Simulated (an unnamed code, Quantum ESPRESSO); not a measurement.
## SnS2 (Berndtite-2T): Raman and infrared activity

Which lines does SnS2 (Berndtite-2T) show in Raman and infrared spectra?

Method: DFT LDA, scalar-relativistic, plane waves, PseudoDojo norm-conserving pseudopotentials, in Quantum ESPRESSO 8.0 development, patched.

**Measured values to reproduce.**

“Stress-Tuned Optical Transitions in Layered 1T-MX2 (M=Hf, Zr, Sn; X=S, Se) Crystals” (2022, pmc:9565717) quotes from earlier work for SnS2, 1T layered (bulk crystal): lattice constant a (a, quoted experimental value) 3.65 Å [Literature value; measurement temperature not stated.]; lattice constant c (c, quoted experimental value) 5.9 Å [Literature value; measurement temperature not stated.].

“Low-Frequency Raman Spectroscopy of Few-Layer 2H-SnS2” (2018, pmc:6033902) quotes from earlier work for SnS2, 2H (1T-MoS2-type, octahedral Sn) (bulk crystal, earlier literature): Raman mode (Eg) 205.5 cm⁻¹ [literature value quoted in the introduction]; Raman mode (A1g) 315 cm⁻¹ [literature value quoted in the introduction].

Most raw output is cut from this account.

The database entry behind the starting cell differs from later determinations by our own check (c about 0.5 % short), so it need not match the best structure at ambient conditions.

In doubt: the program warns that the response may not be converged on this k-mesh (step 12), which bears on the force constants and all frequencies.

**1. Set-up**

Symmetry: P-3m1, No. 164, trigonal system. Conventional cell: a = 3.639 Å, b = 3.639 Å, c = 5.868 Å, α = 90.00°, β = 90.00°, γ = 120.00°. Sn has 6 S at 2.56 Å nearest. Nearest to S lie 3 Sn at 2.56 Å. Farther neighbours and most contacts between anions are not listed.

**2. A first look**

Before anything dear is run, a loose run with smearing shows whether this is a metal and how far the cell is from rest.

The input, probe.in:

```
 &control
    calculation='scf',
    prefix='x',
    outdir='./tmp',
    pseudo_dir='./pseudo',
    tprnfor=.true.,
    tstress=.true.,
    verbosity='high',
 /
 &system
    ibrav=0,
    nat=3,
    ntyp=2,
    ecutwfc=72.0,
    occupations='smearing',
    smearing='gaussian',
    degauss=0.01,
 /
 &electrons
    conv_thr=1.0d-07,
    mixing_beta=0.7,
    electron_maxstep=100,
 /
ATOMIC_SPECIES
 Sn    118.7100  Sn.upf
 S      32.0600  S.upf
CELL_PARAMETERS angstrom
     3.639000000    0.000000000    0.000000000
    -1.819500000    3.151466440    0.000000000
     0.000000000    0.000000000    5.868000000
ATOMIC_POSITIONS crystal
 Sn     0.000000000   0.000000000   0.000000000
 S      0.333333330   0.666666670   0.250000000
 S      0.666666670   0.333333330   0.750000000
K_POINTS automatic
 6 6 4 0 0 0
```

On the command line:

```
$ OMP_NUM_THREADS=1 mpirun -n 8 pw.x -nk 8 -in probe.in > probe.out
```

Read from the output:

- volume per atom: 22.43 Å³
- pressure: -0.5143 GPa
- gap on the k-mesh: 1.265 eV

A gap of 1.3 eV opens on this mesh, so the crystal is taken as an insulator; the start stands at -0.51 GPa.

**3. Relaxing the cell and atoms**

Frequencies change by per cents with a per cent of volume, so the structure is first brought to rest at this level of theory.

The input, relax.in:

```
 &control
    calculation='vc-relax',
    prefix='x',
    outdir='./tmp',
    pseudo_dir='./pseudo',
    tprnfor=.true.,
    tstress=.true.,
    forc_conv_thr=2.0d-05,
    etot_conv_thr=1.0d-07,
    nstep=40,
 /
 &system
    ibrav=0,
    nat=3,
    ntyp=2,
    ecutwfc=72.0,
    occupations='fixed',
    nbnd=15,
 /
 &electrons
    conv_thr=1.0d-11,
    mixing_beta=0.7,
    electron_maxstep=100,
 /
 &ions
 /
 &cell
    press_conv_thr=0.2,
 /
ATOMIC_SPECIES
 Sn    118.7100  Sn.upf
 S      32.0600  S.upf
CELL_PARAMETERS angstrom
     3.639000000    0.000000000    0.000000000
    -1.819500000    3.151466440    0.000000000
     0.000000000    0.000000000    5.868000000
ATOMIC_POSITIONS crystal
 Sn     0.000000000   0.000000000   0.000000000
 S      0.333333330   0.666666670   0.250000000
 S      0.666666670   0.333333330   0.750000000
K_POINTS automatic
 9 9 6 0 0 0
```

On the command line:

```
$ OMP_NUM_THREADS=1 mpirun -n 8 pw.x -nk 8 -in relax.in > relax.out
```

Relaxation path:

| step | energy less that of the first step (eV) | largest force (eV/Å) | pressure (GPa) | volume (Å³) |
| --- | --- | --- | --- | --- |
| 1 | 0.0000 | 0.0222 | -0.56 | 67.30 |
| 2 | -0.0006 | 0.0456 | -0.34 | 67.10 |
| 3 | -0.0012 | 0.0666 | -0.10 | 66.84 |
| 4 | -0.0017 | 0.0785 | 0.16 | 66.49 |
| 5 | -0.0023 | 0.0716 | 0.33 | 66.12 |
| 6 | -0.0030 | 0.0486 | 0.36 | 65.82 |
| 7 | -0.0039 | 0.0063 | 0.28 | 65.48 |
| 8 | -0.0047 | 0.0375 | 0.09 | 65.23 |
| 9 | -0.0051 | 0.0498 | -0.07 | 65.17 |
| 10 | -0.0055 | 0.0364 | -0.14 | 65.16 |
| 11 | -0.0056 | 0.0140 | -0.09 | 65.14 |
| 12 | -0.0056 | 0.0016 | -0.02 | 65.12 |
| 13 | -0.0056 | 0.0001 | 0.00 | 65.11 |
| 14 | -0.0056 | 0.0001 | -0.01 | 65.11 |

| conventional cell, symmetrised | before | after | change |
| --- | --- | --- | --- |
| a (Å) | 3.639 | 3.635 | -0.1 % |
| b (Å) | 3.639 | 3.635 | -0.1 % |
| c (Å) | 5.868 | 5.690 | -3.0 % |
| volume (Å³/atom) | 22.43 | 21.70 | -3.2 % |

The atoms that moved most (Å, as changes of fractional coordinates times the final cell):

| atom | dx | dy | dz | length |
| --- | --- | --- | --- | --- |
| S3 | 0.000 | 0.000 | -0.045 | 0.045 |
| S2 | 0.000 | 0.000 | 0.045 | 0.045 |

The relaxed structure:

```cif
data_structure
_symmetry_space_group_name_H-M 'P 1'
_symmetry_Int_Tables_number 1
_cell_length_a 3.6349
_cell_length_b 3.6349
_cell_length_c 5.6903
_cell_angle_alpha 90.000
_cell_angle_beta 90.000
_cell_angle_gamma 120.000
_cell_volume 65.11
loop_
_atom_site_label
_atom_site_type_symbol
_atom_site_fract_x
_atom_site_fract_y
_atom_site_fract_z
_atom_site_occupancy
Sn1 Sn 0.00000 0.00000 0.00000 1
S2 S 0.33333 0.66667 0.25794 1
S3 S 0.66667 0.33333 0.74206 1
```

The last row of the table of steps is pw.x's closing run on a basis chosen anew for the final cell, so its energy can jump.

Numbers from this step:

- volume per atom: 21.70 Å³
- pressure: -0.007000 GPa
- gap on the k-mesh: 0.9979 eV

The volume changes by -3.2 % from the cell with which this run began.

**4. Self-consistent run for the response**

The response is built on this ground state, so it is converged far tighter than an energy would need. With a gap, occupations are fixed, which also allows the response to an electric field.

The input, scf.in:

```
 &control
    calculation='scf',
    prefix='x',
    outdir='./tmp',
    pseudo_dir='./pseudo',
    tprnfor=.true.,
    tstress=.true.,
 /
 &system
    ibrav=0,
    nat=3,
    ntyp=2,
    ecutwfc=72.0,
    occupations='fixed',
    nbnd=15,
 /
 &electrons
    conv_thr=1.0d-12,
    mixing_beta=0.7,
    electron_maxstep=100,
 /
ATOMIC_SPECIES
 Sn    118.7100  Sn.upf
 S      32.0600  S.upf
CELL_PARAMETERS angstrom
     3.634858734    0.000000000    0.000000000
    -1.817429367    3.147880003    0.000000000
     0.000000000    0.000000000    5.690320096
ATOMIC_POSITIONS crystal
 Sn     0.000000000   0.000000000   0.000000000
 S      0.333333333   0.666666667   0.257937260
 S      0.666666667   0.333333333   0.742062740
K_POINTS automatic
 9 9 6 0 0 0
```

On the command line:

```
$ OMP_NUM_THREADS=1 mpirun -n 8 pw.x -nk 8 -in scf.in > scf.out
```

The cell stands at -0.0070 GPa, close enough for phonons.

**5. Linear response at Γ**

At q = 0 one unit cell holds all displacements; symmetry groups them into irreducible representations that are solved one by one. The response to a field gives ε∞ and the Born charges, which polar modes need. Third-order response adds the Raman tensors.

The input, ph.in:

```
phonons
 &inputph
    prefix='x',
    outdir='./tmp',
    fildyn='g.dyn',
    tr2_ph=1.0d-18,
    epsil=.true.,
    lraman=.true.,
    elop=.true.,
 /
0.000000000000 0.000000000000 0.000000000000
```

On the command line:

```
$ OMP_NUM_THREADS=1 mpirun -n 8 ph.x -nk 8 -in ph.in > ph.out
```

Numbers from this step:

```
miss of the charge sum rule                                       : 0.02414 e
largest acoustic frequency at the zone centre before the sum rule : 1.1 cm⁻¹
highest optical zone-centre mode (no LO-TO term)                  : 335.8 cm⁻¹
lowest optical zone-centre mode                                   : 205.9 cm⁻¹
mean high-frequency dielectric constant                           : 9.115
largest Born charge in size (third of the trace)                  : 4.009 e
```

Born charge (rows field, columns displacement), before the sum rule (e), principal values of the symmetric part by kind of site:

| atom | atoms with these values | low | middle | high | mean |
| --- | --- | --- | --- | --- | --- |
| Sn1 | 1 | 2.10 | 4.97 | 4.97 | 4.01 |
| S2 | 2 | -2.49 | -2.49 | -1.05 | -2.01 |

In full for Sn1:

```
4.97 0.00 0.00
0.00 4.97 0.00
0.00 0.00 2.10
```

High-frequency dielectric tensor:

```
9.62 0.00 0.00
0.00 9.62 0.00
0.00 0.00 8.10
```

The acoustic modes at Γ come out as far as 1.1 cm⁻¹ from zero, where they should vanish, a small numerical error; the Born charges miss their sum rule by 0.024 e, which is fair.

**6. Modes with the sum rule**

A rigid shift of the crystal must cost nothing, but grids and finite bases break this; the acoustic sum rule is imposed before the matrix is diagonalised again. With Born charges the intensities follow, and the static dielectric tensor.

The input, dynmat.in:

```
 &input
    fildyn='g.dyn',
    asr='crystal',
    fileig='dynmat.eig',
    lperm=.true.,
 /
```

On the command line:

```
$ dynmat.x -in dynmat.in > dynmat.out
```

This step gave:

```
mean static dielectric constant : 16.41
```

Unit eigenvectors of the mass-weighted matrix after the sum rule; no LO-TO term. Modes at Γ, with each element's share of the kinetic energy:

| mode | frequency (cm⁻¹) | symmetry | Sn % | S % |
| --- | --- | --- | --- | --- |
| 1 | 0.0 | acoustic | 65 | 35 |
| 2 | 0.0 | acoustic | 65 | 35 |
| 3 | 0.0 | acoustic | 65 | 35 |
| 4 | 205.9 | Eu | 35 | 65 |
| 5 | 205.9 | Eu | 35 | 65 |
| 6 | 212.9 | Eg | 0 | 100 |
| 7 | 212.9 | Eg | 0 | 100 |
| 8 | 307.3 | A1g | 0 | 100 |
| 9 | 335.8 | A2u | 35 | 65 |

Displacements in mode 5 (205.9 cm⁻¹), the largest set to 1:
```
Sn1  0.04  0.54  0.00
S2  -0.07 -1.00  0.00
S3  -0.07 -1.00  0.00
```

Displacements in mode 9 (335.8 cm⁻¹), the largest set to 1:
```
Sn1  0.00  0.00  0.54
S2   0.00  0.00 -1.00
S3   0.00  0.00 -1.00
```

Degenerate modes summed, no LO-TO term. Lines of the infrared spectrum (strongest = 100):

| position (cm⁻¹) | lines merged | label | IR intensity, relative |
| --- | --- | --- | --- |
| 206 | 2 | Eu | 100 |
| 213 | 2 | Eg | 0.0 |
| 307 | 1 | A1g | 0.0 |
| 336 | 1 | A2u | 8.9 |

Degenerate modes summed. Lines of the Raman spectrum (strongest = 100):

| position (cm⁻¹) | lines merged | label | Raman activity, relative |
| --- | --- | --- | --- |
| 206 | 2 | Eu | 0.0 |
| 213 | 2 | Eg | 1.7 |
| 307 | 1 | A1g | 100 |
| 336 | 1 | A2u | 0.0 |

Static dielectric tensor (ions relaxed, fixed cell):

```
20.21  0.00  0.00
 0.00 20.21  0.00
 0.00  0.00  8.81
```

The rule moves no optical mode by more than 0.1 cm⁻¹.

**7. Sum rules set otherwise (asr simple)**

The rule can be imposed in more than one way; the choices should agree where the raw error is small.

The input, dynmat.in:

```
 &input
    fildyn='g.dyn',
    asr='simple',
    fileig='dynmat.eig',
    lperm=.true.,
 /
```

On the command line:

```
$ dynmat.x -in dynmat.in > dynmat.out
```

Zone-centre frequencies as printed; negative means imaginary. Modes:

| mode | frequency (cm⁻¹) |
| --- | --- |
| 1 | 0 |
| 2 | 0 |
| 3 | 0 |
| 4 | 205.9 |
| 5 | 205.9 |
| 6 | 212.9 |
| 7 | 212.9 |
| 8 | 307.3 |
| 9 | 335.8 |

Against the first rule no mode moves by more than 0.1 cm⁻¹.

**8. Sum rules set otherwise: a sum rule for molecules or wires on a crystal**

This rule also removes rotations, which suits molecules and not a crystal; it is tried to see the harm.

The input, dynmat.in:

```
 &input
    fildyn='g.dyn',
    asr='zero-dim',
    fileig='dynmat.eig',
    lperm=.true.,
 /
```

On the command line:

```
$ dynmat.x -in dynmat.in > dynmat.out
```

The run ended normally, but on settings that are not sound.

The fault: a sum rule for molecules or wires on a crystal; 3 optical modes are projected out to zero frequency, as if they were rotations, and the static dielectric tensor is spoilt.

For a crystal the rule has to be 'simple' or 'crystal'.

Zone-centre frequencies as printed; negative means imaginary. Modes:

| mode | frequency (cm⁻¹) |
| --- | --- |
| 1 | 0 |
| 2 | 0 |
| 3 | 0 |
| 4 | 0 |
| 5 | 0 |
| 6 | 0 |
| 7 | 218.3 |
| 8 | 281.6 |
| 9 | 314.1 |

**9. The LO-TO splitting (1 0 0)**

A longitudinal polar mode sets up a macroscopic field that stiffens it; the term hangs on the direction from which q goes to zero.

The input, dynmat.in:

```
 &input
    fildyn='g.dyn',
    asr='crystal',
    fileig='dynmat.eig',
    q(1)=1.0,
    q(2)=0.0,
    q(3)=0.0,
 /
```

On the command line:

```
$ dynmat.x -in dynmat.in > dynmat.out
```

Numbers from this step:

```
highest mode moved by the LO-TO term : 298.4 cm⁻¹
```

Zone-centre frequencies as printed; negative means imaginary. Modes:

| mode | frequency (cm⁻¹) |
| --- | --- |
| 1 | 0 |
| 2 | 0 |
| 3 | 0 |
| 4 | 205.9 |
| 5 | 212.9 |
| 6 | 212.9 |
| 7 | 298.4 |
| 8 | 307.3 |
| 9 | 335.8 |

The field moves one mode, from 206 to 298 cm⁻¹; the others stay.

**10. Modes along a direction of q (0 0 1)**

The input, dynmat.in:

```
 &input
    fildyn='g.dyn',
    asr='crystal',
    fileig='dynmat.eig',
    q(1)=0.0,
    q(2)=0.0,
    q(3)=1.0,
 /
```

On the command line:

```
$ dynmat.x -in dynmat.in > dynmat.out
```

Read from the output:

* highest mode moved by the LO-TO term: 350.2 cm⁻¹

Zone-centre frequencies as printed; negative means imaginary. Modes:

| mode | frequency (cm⁻¹) |
| --- | --- |
| 1 | 0 |
| 2 | 0 |
| 3 | 0 |
| 4 | 205.9 |
| 5 | 205.9 |
| 6 | 212.9 |
| 7 | 212.9 |
| 8 | 307.3 |
| 9 | 350.2 |

The field moves one mode, from 336 to 350 cm⁻¹; the others stay.

**11. Modes along a direction of q (1 1 1)**

The input, dynmat.in:

```
 &input
    fildyn='g.dyn',
    asr='crystal',
    fileig='dynmat.eig',
    q(1)=1.0,
    q(2)=1.0,
    q(3)=1.0,
 /
```

On the command line:

```
$ dynmat.x -in dynmat.in > dynmat.out
```

Numbers from this step:

- highest mode moved by the LO-TO term: 343.4 cm⁻¹

Zone-centre frequencies as printed; negative means imaginary. Modes:

| mode | frequency (cm⁻¹) |
| --- | --- |
| 1 | 0 |
| 2 | 0 |
| 3 | 0 |
| 4 | 205.9 |
| 5 | 212.9 |
| 6 | 212.9 |
| 7 | 270.1 |
| 8 | 307.3 |
| 9 | 343.4 |

The field moves 2 modes; the highest of them now lies at 343 cm⁻¹, where the highest that moved away lay at 336.

**12. A second program**

The same cell goes through another code at the same cutoff. The files are of one family, but the unnamed code's library holds files of its own making for some heavy elements, so those for Sn may differ. Its k mesh is centred on Γ.

This step: DFT LDA, scalar-relativistic, plane waves, norm-conserving pseudopotentials of its library (PseudoDojo's, some remade) (unnamed code).

The input, input.yaml:

```yaml
crystal:
  lattice:
    - [3.6348587345, 0.0, 0.0]
    - [-1.817429367, 3.1478800033, 0.0]
    - [0.0, 0.0, 5.690320096]
  atoms:
    - { symbol: Sn, position: [0.0, 0.0, 0.0] }
    - { symbol: S, position: [0.3333333333, 0.6666666667, 0.2579372596] }
    - { symbol: S, position: [0.6666666667, 0.3333333333, 0.7420627404] }
kpoints:
  mp_grid: { grid: [9, 9, 6] }
hamiltonian:
  xc: lda
  pseudopotentials: { kind: nc, accuracy: standard }
scf:
  occupations: { method: fixed }
output:
  eigenvalues: true
basis:
  ecutwfc: 979.61
phonons:
  method: dfpt
  dielectric: true
  rigid_motions: translations
  raman: true
```

On the command line:

```
$ dft run input.yaml --threads 8 --pin off --max-ram 16384MiB --backend cpu --events-out ev --progress --plain --runs-dir out
```

Run time: 6.8 min. Hardware: 8 threads; peak memory 3.6 GiB.

Numbers from this step:

- sum-rule residual before enforcement: 3.96e-4 eV/Å²
- miss of the charge sum rule: 7.20e-4 e
- estimated error of the dielectric tensor: 0.02812
- estimated error of the Born charges: 0.01807 e
- mean high-frequency dielectric constant: 9.000
- largest Born charge in size (third of the trace): 4.010 e
- mean static dielectric constant: 16.27
- highest mode moved by the LO-TO term: 350.5 cm⁻¹

Transverse modes. Infrared lines, with heights relative to the strongest:

| position (cm⁻¹) | label | IR intensity ((D/Å)²/amu), degenerate modes summed, relative |
| --- | --- | --- |
| 206 | Eu | 100 |
| 213 | Eg | 0.0 |
| 307 | A1g | 0.0 |
| 336 | A2u | 9.0 |

Activity x (w_L - w)^4 (n + 1)/w, 532 nm, 300 K. Lines of the Raman spectrum (strongest = 100):

| position (cm⁻¹) | label | Stokes intensity, strongest 100 |
| --- | --- | --- |
| 206 | Eu | 0.0 |
| 213 | Eg | 1.8 |
| 307 | A1g | 100 |
| 336 | A2u | 0.0 |

The log warns that the force constants on this k mesh are to be taken as unconverged.

**13. Side by side: QE PseudoDojo and the unnamed code, library NC**

Worked out from the results:

```
root-mean-square difference : 0.01 cm⁻¹
largest difference          : 0.02 cm⁻¹
```

Frequencies side by side, by row:

| q (reciprocal lattice) | mode | QE PseudoDojo (cm⁻¹) | unnamed code, library NC (cm⁻¹) |
| --- | --- | --- | --- |
| 0 0 0 | 1 | 0 | 0 |
| 0 0 0 | 2 | 0 | 0 |
| 0 0 0 | 3 | 0 | 0 |
| 0 0 0 | 4 | 205.9 | 205.9 |
| 0 0 0 | 5 | 205.9 | 205.9 |
| 0 0 0 | 6 | 212.9 | 213 |
| 0 0 0 | 7 | 212.9 | 213 |
| 0 0 0 | 8 | 307.3 | 307.3 |
| 0 0 0 | 9 | 335.8 | 335.8 |

The two runs side by side. Further quantities:

| quantity | QE PseudoDojo | unnamed code, library NC |
| --- | --- | --- |
| mean ε∞ | 9.115 | 9 |
| largest Born charge in size (e; the first before, the second after the charge sum rule) | 4.009 | 4.01 |
| summed IR intensity ((D/Å)²/amu) | 29.86 | 29.76 |
| summed Raman activity (Å⁴/amu) | 5077 | 5500 |

At the zone centre the largest difference (acoustic modes at Γ apart) is 0.006 % of the highest mode; the summed Raman activity differs by 7.7 %.

**14. Results**

| Item | Value |
| --- | --- |
| space group after relaxation | P-3m1 |
| volume per atom | 21.7 Å³ |
| gap on the k-mesh | 0.998 eV |
| highest optical zone-centre mode (no LO-TO term) | 335.8 cm⁻¹ |
| lowest optical zone-centre mode | 205.9 cm⁻¹ |
| highest mode moved by the LO-TO term (probably not converged in the k mesh) | 350.2 cm⁻¹ |
| mean high-frequency dielectric constant (probably not converged in the k mesh) | 9.11 |
| largest Born charge in size (third of the trace) (probably not converged in the k mesh) | 4.01 e |
| mean static dielectric constant (probably not converged in the k mesh) | 16.4 |
| imaginary optical modes at the zone centre (no q mesh in this session) | none |
| largest difference from the unnamed code, library NC | 0.02 cm⁻¹ |

What this shows: The largest Raman activity of SnS2 (Berndtite-2T) lies at 307 cm⁻¹ and the strongest infrared line at 206 cm⁻¹ (transverse modes). At the LDA level the optical modes of SnS2 (Berndtite-2T) at the zone centre (no LO-TO term) run from 206 to 336 cm⁻¹. Along the directions run, the highest mode that the macroscopic field moves lies at 350 cm⁻¹. Lattice motion raises the mean dielectric constant from 9.115 to 16.41. The Raman intensities rest on static tensors of the transverse modes; green light lies near or above this gap, where resonance changes them. ε∞, the Born charges and what follows from them are probably not converged in the k mesh. Of the 6 optical modes, 3 are infrared active alone and 3 are Raman active alone; inversion symmetry keeps the two sets apart. QE PseudoDojo and the unnamed code, library NC agree to 0.02 cm⁻¹ (0.006 % of the highest mode compared) on all solved modes but the acoustic ones at Γ, without the LO-TO term. These are harmonic frequencies at zero temperature: anharmonic shifts and linewidths and thermal expansion are left out. The unnamed code's log warns that force constants on this k mesh are to be taken as unconverged, an error that the frequencies of both programs share. The build is a development version in which the Raman tensors of release 7.5 are mended; dynmat.x leaves out the electro-optic term of LO lines.

Comparison with the measured values:

| quantity | measured | LDA PseudoDojo norm-conserving, Quantum ESPRESSO |
| --- | --- | --- |
| lattice constant a (Å) | 3.65 | 3.635 (-0.4 %) |
| lattice constant c (Å) | 5.9 | 5.690 (-3.6 %) |
| Raman mode, Eg (cm⁻¹) | 205.5 | 213 (+3.6 %) |
| Raman mode, A1g (cm⁻¹) | 315 | 307 (-2.4 %) |

Measured values from pmc:9565717 (2022) and pmc:6033902 (2018).

**Verdict.** The lattice constant a is off by -0.4 %: good agreement. The lattice constant c is off by -3.6 %: a clear miss. The Raman mode is off by +3.6 %. The Raman mode is off by -2.4 %. The grades are ours: good and fair within 0.7 and 1.5 % for the lattice constant a, 0.8 and 2 % for the lattice constant c and 3 and 7 % for the Raman mode. Zero-point motion and thermal expansion are not in the computed lattice constants and Raman mode. Limits of convergence are named above.

[Host names and launcher messages were left out of these logs when they were recorded.]

[Logs are printed without paths, hosts, clocks, repeated set-up lines and the standing remarks that a program may print on its own settings, such as how far it seeks lower states.]

[Hosts, paths, dates, database ids (printed as entryN), source tags and the programs' standing remarks are cut or masked in the printed files.]
